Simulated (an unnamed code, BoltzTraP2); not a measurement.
# Carriers in MnO2, part 2 of 5

Wanted: the gap, valleys, effective masses and constant-relaxation-time transport of MnO2.

unnamed code; DFT LDA+U, scalar-relativistic, plane waves, PAW.

So far, gap on the ground-state mesh (eV): step 2 (a first look on a coarse mesh) 1.86.

### 3. Relaxing the structure

Band edges move by tens of meV for each per cent of volume, so cell and ions are relaxed before anything is read from the bands.

input.yaml

```yaml
crystal:
  lattice:
    - [1.428435, 0.824707, 4.583932]
    - [-1.428435, 0.824707, 4.583932]
    - [0.0, -1.649414, 4.583932]
  atoms:
    - { symbol: Mn, position: [1.0, 0.0, 0.0], spin: 3.01 }
    - { symbol: O, position: [0.264364, 0.264364, 0.264364] }
    - { symbol: O, position: [0.735636, 0.735636, 0.735636] }
kpoints:
  mp_grid: { grid: [12, 12, 12] }
hamiltonian:
  xc: lda
  hubbard: { sites: [{ species: Mn, l: d, u_eff: 3.9 }] }
scf:
  occupations: { method: gaussian, width: 0.02 }
output:
  forces: true
  stress: true
  eigenvalues: true
  populations: true
  write_density: true
  write_potential: true
  elf: true
  volumetric_format: npy
magnetization:
  spin_polarized: true
relax:
  adjacent_minimum: "off"
  f_tol: 0.005
  max_steps: 80
  cell: { stress_tol: 0.05 }
```

Launch:

```bash
> dft run input.yaml --threads 2 --pin off --max-ram 5120MiB --backend cpu --events-out ev --progress --plain --runs-dir out
```

Numbers of over 12 decimals in the logs are rounded to 6 here.

Output:

```text
[...]
Crystal: 3 atoms, lattice volume = 32.400 Å³
Basis set: ecut = 420 eV, 651 PW (Γ), FFT grids on a1−a2, a2, −a2+a3
Bands: 20, of which v1, the nominal top of the filled ones, is band 14 counted from 1 (13 counted from 0)
Symmetry: 12 space group operations
[...]
k-points: 189 of 1728
[...]
Starting moments: Σ|m| = 3.01 μB on 1 of 3 sites
[...]
SCF iter   1: F=—  HF=-4950.666650 eV  |F-HF|=—  |Δ(HF+E_count)|=         —  Δρ=1.51e-1 (↑1.51e-1 ↓1.19e-1)  dr2=2.57e1  dr2_m=1.94e-1  M=2.812 μB ∫|m|=2.919 μB  β_m=1.00  ethr=3.10e-3  ⟨swp⟩=5.7  Hψ=33319  notcnv=0
[...]
SCF iter   4: F=—  HF=-4948.678709 eV  |F-HF|=—  |Δ(HF+E_count)|=   1.05e-1  Δρ=9.47e-3 (↑8.02e-3 ↓9.47e-3)  dr2=2.41e-2  dr2_m=3.17e-3  M=3.000 μB ∫|m|=3.485 μB  β_m=0.30  ethr=1.92e-3  ⟨swp⟩=2.9  Hψ=12516  notcnv=0  defer=734
[...]
spin-set hold released at iteration 4 (site moments contracting): the magnetisation degrees of freedom join the quasi-Newton model from the next iteration; the mixer history was flushed
SCF iter   5: F=—  HF=-4948.768534 eV  |F-HF|=—  |Δ(HF+E_count)|=   8.98e-2  Δρ=7.11e-3 (↑5.49e-3 ↓7.11e-3)  dr2=1.79e-2  dr2_m=1.21e-3  M=3.000 μB ∫|m|=3.476 μB  β_m=0.65  ethr=8.92e-5  ⟨swp⟩=2.4  Hψ=11629  notcnv=0  defer=732
[...]
SCF iter  16: F=-4948.870647 eV  HF=-4948.870647 eV  |F-HF|=2.73e-12  |Δ(HF+E_count)|=  1.35e-10  Δρ=1.90e-7 (↑1.90e-7 ↓1.14e-7)  dr2=2.21e-12  dr2_m=5.65e-12  M=3.000 μB ∫|m|=3.404 μB  ethr=2.71e-12  ⟨swp⟩=4.6  Hψ=35085  notcnv=0
SCF 1 converged in 16 iterations: F = -4948.870647 eV  dr2 = 2.21e-12
[...]
relax step   1: F+E_penalty+E_count = -4948.87064701 eV  Δ(F+E_penalty+E_count) = +0.000e0 eV  max|allowed force component| = 3.008e-1 eV/Å  Δτ_max = 0.0000 Å  P = -3.348 GPa  Ω = 32.400 Å³  (16 SCF iters, accepted)
Crystal: 3 atoms, lattice volume = 31.597 Å³
Basis set: ecut = 420 eV, 627 PW (Γ), FFT grids on a1−a2, a2, −a2+a3
[...]
Starting moments: Σ|m| = 3.01 μB on 1 of 3 sites; this step starts from the density that it was given
[...]
iter 1 solved again at ethr=7.57e-6 eV; its pass at ethr=3.10e-3 eV (dr2=2.04e-3 eV) is discarded
[...]
SCF iter   7: F=-4948.884330 eV  HF=-4948.884330 eV  |F-HF|=8.95e-9  |Δ(HF+E_count)|=   1.95e-7  Δρ=1.04e-5 (↑5.34e-6 ↓1.04e-5)  dr2=1.85e-8  dr2_m=1.45e-8  M=3.000 μB ∫|m|=3.388 μB  ethr=1.11e-9  ⟨swp⟩=6.0  Hψ=43959  notcnv=0
SCF 2 converged in 7 iterations: F = -4948.884330 eV  dr2 = 1.85e-8
relax step   2: F+E_penalty+E_count = -4948.88432961 eV  Δ(F+E_penalty+E_count) = -1.368e-2 eV  max|allowed force component| = 1.447e-1 eV/Å  Δτ_max = 0.0144 Å  P = -1.542 GPa  Ω = 31.597 Å³  energy of the carried Pulay correction = +5.362e-3 eV  (7 SCF iters, dr2 threshold 3.00e-7 eV, accepted)
Crystal: 3 atoms, lattice volume = 31.026 Å³
Basis set: ecut = 420 eV, 615 PW (Γ), FFT grids on a1−a2, a2, −a2+a3
[...]
SCF iter   7: F=-4948.889983 eV  HF=-4948.889983 eV  |F-HF|=2.22e-9  |Δ(HF+E_count)|=   7.08e-8  Δρ=9.44e-6 (↑6.45e-6 ↓9.44e-6)  dr2=1.03e-8  dr2_m=1.39e-8  M=3.000 μB ∫|m|=3.375 μB  ethr=6.54e-10  ⟨swp⟩=5.9  Hψ=43975  notcnv=0
SCF 3 converged in 7 iterations: F = -4948.889983 eV  dr2 = 1.03e-8
relax step   3: F+E_penalty+E_count = -4948.88998255 eV  Δ(F+E_penalty+E_count) = -5.653e-3 eV  max|allowed force component| = 4.560e-3 eV/Å  Δτ_max = 0.0089 Å  P = +0.070 GPa  Ω = 31.026 Å³  energy of the carried Pulay correction = +9.252e-3 eV  (7 SCF iters, dr2 threshold 3.00e-7 eV, accepted)
[... from here on, the SCF cycles and remarks between the steps are left out ...]
relax step   4: F+E_penalty+E_count = -4948.88898415 eV  Δ(F+E_penalty+E_count) = +9.984e-4 eV  max|allowed force component| = 5.269e-3 eV/Å  Δτ_max = 0.0050 Å  P = -0.020 GPa  Ω = 31.180 Å³  energy of the carried Pulay correction = +8.195e-3 eV  (5 SCF iters, dr2 threshold 3.85e-8 eV, accepted)
relax step   5: F+E_penalty+E_count = -4948.88919755 eV  Δ(F+E_penalty+E_count) = -2.134e-4 eV  max|allowed force component| = 6.484e-4 eV/Å  Δτ_max = 0.0011 Å  P = -0.005 GPa  Ω = 31.150 Å³  energy of the carried Pulay correction = +8.403e-3 eV  (6 SCF iters, dr2 threshold 1.73e-9 eV, accepted)
relax step   6: F+E_penalty+E_count = -4948.88279111 eV  Δ(F+E_penalty+E_count) = +6.406e-3 eV  max|allowed force component| = 6.177e-4 eV/Å  Δτ_max = 0.0000 Å  P = -0.358 GPa  Ω = 31.150 Å³  stress off target by 5.29e-1 GPa  SCF on the basis re-selected at this cell (its energy is not comparable with the rows above)  (7 SCF iters)
relax step   7: F+E_penalty+E_count = -4948.88615106 eV  Δ(F+E_penalty+E_count) = -3.360e-3 eV  max|allowed force component| = 5.023e-3 eV/Å  Δτ_max = 0.0114 Å  P = +0.085 GPa  Ω = 30.751 Å³  energy of the carried Pulay correction = +2.805e-3 eV  (6 SCF iters, dr2 threshold 3.00e-7 eV, accepted)
relax step   8: F+E_penalty+E_count = -4948.88587530 eV  Δ(F+E_penalty+E_count) = +2.758e-4 eV  max|allowed force component| = 5.221e-4 eV/Å  Δτ_max = 0.0009 Å  P = +0.002 GPa  Ω = 30.793 Å³  energy of the carried Pulay correction = +2.515e-3 eV  (5 SCF iters, dr2 threshold 4.19e-8 eV, accepted)
relax step   9: F+E_penalty+E_count = -4948.88348294 eV  Δ(F+E_penalty+E_count) = +2.392e-3 eV  max|allowed force component| = 4.483e-4 eV/Å  Δτ_max = 0.0000 Å  P = -0.070 GPa  Ω = 30.793 Å³  stress off target by 1.57e-1 GPa  SCF on the basis re-selected at this cell (its energy is not comparable with the rows above)  (7 SCF iters)
relax step  10: F+E_penalty+E_count = -4948.88420779 eV  Δ(F+E_penalty+E_count) = -7.248e-4 eV  max|allowed force component| = 1.109e-3 eV/Å  Δτ_max = 0.0028 Å  P = -0.005 GPa  Ω = 30.699 Å³  energy of the carried Pulay correction = +6.801e-4 eV  (5 SCF iters, dr2 threshold 6.13e-8 eV, accepted)
[...]
SCF iter   7: F=-4948.883583 eV  HF=-4948.883583 eV  |F-HF|=0.00e0  |Δ(HF+E_count)|=  1.09e-11  Δρ=1.20e-7 (↑1.20e-7 ↓1.11e-7)  dr2=1.76e-12  dr2_m=2.67e-12  M=3.000 μB ∫|m|=3.373 μB  ethr=1.00e-12  ⟨swp⟩=5.2  Hψ=27806  notcnv=0
SCF 11 converged in 7 iterations: F = -4948.883583 eV  dr2 = 1.76e-12
relax step  11: F+E_penalty+E_count = -4948.88358310 eV  Δ(F+E_penalty+E_count) = +6.247e-4 eV  max|allowed force component| = 1.074e-3 eV/Å  Δτ_max = 0.0000 Å  P = -0.015 GPa  Ω = 30.699 Å³  stress off target by 4.50e-2 GPa  SCF on the basis re-selected at this cell (its energy is not comparable with the rows above)  (7 SCF iters)
[...]
SCF converged after 7 iterations
Magnetization: 3.0000 μB (15.0000 up, 12.0000 down)
Absolute magnetization: 3.3744 μB (∫|ρ↑−ρ↓|, with the PAW one-centre terms)
[...]
Per-site moments (μB) at R_I (Å): [(2.716316, 0.780736), (-0.076201, 0.780736), (-0.076201, 0.780736)]
Free energy (F): -4948.883583 eV
[...]
Internal energy: -4948.883583 eV  (E = F + TS)
E sigma→0 (E₀):  -4948.883583 eV
Fermi energy:    8.876171 eV
[...]
--- Forces (eV/Å), atoms counted from 1 ---
  atom   1  Mn    -0.00000000     0.00000000     0.00000000
  atom   2  O     -0.00000000    -0.00000000     0.00107408
  atom   3  O      0.00000000     0.00000000    -0.00107408
  max |Σ_I F_I| component: 9.25e-18 eV/Å
--- Stress (GPa, compression-positive) ---
       -0.000243       0.000000      -0.000000
        0.000000      -0.000243      -0.000000
       -0.000000      -0.000000      -0.044951
  P = ⅓ Tr σ = -0.0151 GPa (-0.151 kbar)
--- Band table (eV; the first three rows and the last of 378) ---
  k-point 0 ↑: bands = [... 10 lower, 4.2903, 7.2346, 7.2346, 7.2757, 7.7334, 11.2351, 11.2351, 15.7880, ... 2 higher]
  k-point 1 ↑: bands = [... 10 lower, 4.1973, 6.8929, 7.2764, 7.3746, 7.8250, 10.9933, 11.1746, 16.1207, ... 2 higher]
  k-point 2 ↑: bands = [... 10 lower, 3.9154, 6.4501, 7.3073, 7.3145, 7.9514, 10.4392, 11.0430, 16.9926, ... 2 higher]
  k-point 188 ↓: bands = [... 10 lower, 7.0548, 7.0548, 10.4320, 10.4320, 11.9072, 13.3068, 13.3068, 18.2021, ... 2 higher]
Occupation matrices written to <dir>
--- Relaxed structure (8 steps of the walk, 8 accepted, 3 SCFs on fresh bases) ---
  F+E_penalty+E_count = -4948.88358310 eV   max|allowed force component| = 1.074e-3 eV/Å   (the final SCF, on the basis selected at the relaxed cell)
  cell:  # Å, volume = 30.6995 Å³
    - [1.426556, 0.823623, 4.354742]
    - [-1.426556, 0.823623, 4.354742]
    - [-3.015440423059205e-17, -1.647245, 4.354742]
  atoms:
    - { symbol: Mn, position: [1.0, -5.551115123125783e-17, 0.0] }
    - { symbol: O, position: [0.261983, 0.261983, 0.261983] }
    - { symbol: O, position: [0.738017, 0.738017, 0.738017] }
--- Löwdin populations: 3 sites ---
  site symbol       q [e]    m [muB]
     0     Mn     13.6077     3.1129
     1      O      6.6350    -0.0683
     2      O      6.6350    -0.0683
  spilling = 0.004529 (of n_electrons = 27.000000)
```

The job ended after 34 s (2 threads of AMD EPYC 9R45, shared host; peak memory 0.59 GiB; 65 s of CPU time).

The steps of the relaxation:

```csv
step,energy less that of the first step (eV),largest force component (eV/Å),pressure (GPa),volume (Å³)
1,0.0000,0.3008,-3.35,32.40
2,-0.0137,0.1447,-1.54,31.60
3,-0.0193,0.0046,0.07,31.03
4,-0.0183,0.0053,-0.02,31.18
5,-0.0186,0.0006,-0.01,31.15
6*,-0.0121,0.0006,-0.36,31.15
7,-0.0155,0.0050,0.08,30.75
8,-0.0152,0.0005,0.00,30.79
9*,-0.0128,0.0004,-0.07,30.79
10,-0.0136,0.0011,-0.01,30.70
11*,-0.0129,0.0011,-0.02,30.70
```

Relaxation steps marked * repeat the geometry before them on a plane-wave basis chosen anew for their cell, so energy and pressure can jump there.

The run keeps the 12 symmetry operations that it works with, so distortions that break them were not tested.

```csv
"conventional cell, symmetrised",before,after,change
a (Å),2.857,2.853,-0.1 %
b (Å),2.857,2.853,-0.1 %
c (Å),13.752,13.064,-5.0 %
volume (Å³/atom),10.80,10.23,-5.2 %
```

The atoms that moved most (Å, as changes of fractional coordinates times the final cell):

```csv
atom,dx,dy,dz,length
O3,0.000,0.000,0.031,0.031
O2,0.000,0.000,-0.031,0.031
```

Final coordinates:

```xyz
3
Lattice="1.4266 0.8236 4.3547 -1.4266 0.8236 4.3547 0.0000 -1.6472 4.3547" Properties=species:S:1:pos:R:3 pbc="T T T"
Mn    1.4266    0.8236    4.3547
O     0.0000    0.0000    3.4226
O     0.0000    0.0000    9.6416
```

This step gave:

* free energy: -4948.8836 eV
* absolute magnetization: 3.374 μB
* site moments: 2.716, -0.07620, -0.07620 μB
* pressure: -0.01515 GPa
* energy per atom: -1649.6279 eV
* volume per atom: 10.23 Å³
* gap by spin: 1.779, 2.654 eV
* VBM k: 0.1667, 0.1667, 0.3333
* CBM k: 0.1667, 0.1667, -0.5
* gap on the ground-state mesh: 1.779 eV
* direct gap on the ground-state mesh: 1.913 eV

Spin density in the ac plane of the conventional cell at fractional y = 0.000, with atoms of Mn and O within 0.2 Å of it.

Ten even steps from '_' (-0.1 e/Å³) to '@' (5.0 e/Å³), each cell a mean:
```
##++::..______________..::++
____________________________
____________________________
____________________________
____________________________
____________________________
____________________________
____________________________
____________________________
____________________________
____________________________
____________________________
____________________________
____________________________
____________________________
____________________________
____________________________
____________________________
____________________________
____________________________
____________________________
____________________________
....______________________..
@@##--..______________..==%%
```
Columns run along a (2.9 Å), rows up along c (13.1 Å), edges of the conventional cell, whose origin can differ from the input's. Atoms in or near the plane, at fractional coordinates: Mn at (0.00, 0.00), O at (0.00, 0.26), O at (0.00, 0.74).

Valence density in the ac plane of the conventional cell at fractional y = 0.000, with atoms of Mn and O within 0.2 Å of it. It is the smooth field of the valence electrons, not physical close to the nuclei.

Ten steps, logarithmic in the rise over the least value, from '_' (0 e/Å³) to '@' (21 e/Å³), each cell a mean:
```
@@%%##==--::::::::::--++##%%
----::::::::::::::::::::::--
________..............______
____________________________
::::::..______________..::::
##**++--::..______..::==++**
####**==--::......::--==**##
====--::::::------::::::--==
........::::------::::......
______..::::------::....____
________......::......______
____________________________
____________________________
________....::::::....______
______..::::------::....____
........::::------::::......
++++==--::::::::::::::--==++
####**==--::......::--++**##
**++==--....______..::--==++
......__________________....
____________________________
____........::::::......____
++++==::::::::::::::::--==++
@@@@##++--::::::::::--**%%@@
```
Columns run along a (2.9 Å), rows up along c (13.1 Å), edges of the conventional cell, whose origin can differ from the input's. Atoms in or near the plane, at fractional coordinates: Mn at (0.00, 0.00), O at (0.00, 0.26), O at (0.00, 0.74).

ELF in the ac plane of the conventional cell at fractional y = 0.000, with atoms of Mn and O within 0.2 Å of it. It is the smooth field of the valence electrons, not physical close to the nuclei.

Ten even steps from '0' (0.01) to '9' (0.82), each cell a mean:
```
88632234322468
22224677753222
00013566643100
10000111100001
88652100013578
89997310147998
67986311137987
77642122112467
11111233321111
00124567653200
00013566643100
00000111110000
00001222211000
00024677753100
00123556543100
32211222211123
88763112124678
57997311247987
99986310137999
65421000001345
00001233221000
00124677753110
44223566653234
99742122222579
```
Columns run along a (2.9 Å), rows up along c (13.1 Å), edges of the conventional cell, whose origin can differ from the input's. Atoms in or near the plane, at fractional coordinates: Mn at (0.00, 0.00), O at (0.00, 0.26), O at (0.00, 0.74).

### 4. Tighter thresholds

The runs that follow take small differences, which need a base closer to rest than an ordinary relaxation gives.

input.yaml, the sections that differ from step 3:

```yaml
crystal:
  lattice:
    - [1.4265561612, 0.8236225837, 4.3547420577]
    - [-1.4265561612, 0.8236225837, 4.3547420577]
    - [0.0, -1.6472451674, 4.3547420577]
  atoms:
    - { symbol: Mn, position: [1.0, 0.0, 0.0], spin: 2.99 }
    - { symbol: O, position: [0.261983275, 0.261983275, 0.261983275] }
    - { symbol: O, position: [0.738016725, 0.738016725, 0.738016725] }
output:
  forces: true
  stress: true
  eigenvalues: true
  populations: true
relax:
  adjacent_minimum: "off"
  f_tol: 0.001
  max_steps: 60
  cell: { stress_tol: 0.01 }
# kpoints, hamiltonian, scf, magnetization: as in step 3
```

Output:

```text
[...]
Crystal: 3 atoms, lattice volume = 30.699 Å³
Basis set: ecut = 420 eV, 591 PW (Γ), FFT grids on a1−a3, a2−a3, a3
Bands: 19, of which v1, the nominal top of the filled ones, is band 14 counted from 1 (13 counted from 0)
Symmetry: 12 space group operations
[...]
k-points: 189 of 1728
[...]
- [0, -1.647365, 4.349535]
  atoms:
    - { symbol: Mn, position: [1.0, -5.551115123125783e-17, 0.0] }
    - { symbol: O, position: [0.261915, 0.261915, 0.261915] }
    - { symbol: O, position: [0.738085, 0.738085, 0.738085] }
--- Löwdin populations: 3 sites ---
  site symbol       q [e]    m [muB]
     0     Mn     13.6077     3.1131
     1      O      6.6350    -0.0684
     2      O      6.6350    -0.0684
  spilling = 0.004528 (of n_electrons = 27.000000)
[key lines of the parts left out:]
SCF converged after 9 iterations
Magnetization: 3.0000 μB (15.0000 up, 12.0000 down)
Free energy (F): -4948.883562 eV
Fermi energy:    8.894436 eV
P = ⅓ Tr σ = 0.0035 GPa (0.035 kbar)
```

It took 21 s on 2 threads; peak memory 0.58 GiB.

The steps of the relaxation:

```csv
step,energy less that of the first step (eV),largest force component (eV/Å),pressure (GPa),volume (Å³)
1,0.0000,0.0011,-0.02,30.70
2,-0.0003,0.0014,0.02,30.66
3,-0.0003,0.0002,0.01,30.66
4,-0.0003,0.0001,0.00,30.66
5*,0.0000,0.0001,-0.02,30.66
6,0.0001,0.0000,0.00,30.67
7*,0.0000,0.0000,0.00,30.67
```

Relaxation steps marked * repeat the geometry before them on a plane-wave basis chosen anew for their cell, so energy and pressure can jump there.

The run keeps the 12 symmetry operations that it works with, so distortions that break them were not tested.

```
conventional cell, symmetrised  before   after  change
                         a (Å)   2.853   2.853  +0.0 %
                         b (Å)   2.853   2.853  +0.0 %
                         c (Å)  13.064  13.049  -0.1 %
              volume (Å³/atom)   10.23   10.22  -0.1 %
```

Final coordinates:

```xyz
3
Lattice="1.4267 0.8237 4.3495 -1.4267 0.8237 4.3495 0.0000 -1.6474 4.3495" Properties=species:S:1:pos:R:3 pbc="T T T"
Mn    1.4267    0.8237    4.3495
O     0.0000    0.0000    3.4176
O     0.0000    0.0000    9.6310
```

Numbers from this step:

```yaml
absolute_magnetization: 3.375 μB
site_moments: 2.716, -0.07628, -0.07628 μB
pressure: 0.003450 GPa
volume_per_atom: 10.22 Å³
gap_by_spin: 1.775, 2.651 eV
gap_on_the_ground_state_mesh: 1.775 eV
direct_gap_on_the_ground_state_mesh: 1.910 eV
```

For the gap on the ground-state mesh, step 3 gave 1.78 eV; this run, with other starting moments and other force threshold, gives 1.77 eV.

(Continued in part 3 of 5.)

[Launcher and loader lines and one remark on files are left out of these logs.]

[Logs are printed without paths, hosts, clocks, repeated set-up lines and the standing remarks that a program may print on its own settings, such as how far it seeks lower states.]

[Hosts, paths, dates, database ids (printed as entryN), source tags and the programs' standing remarks are cut or masked in the printed files.]
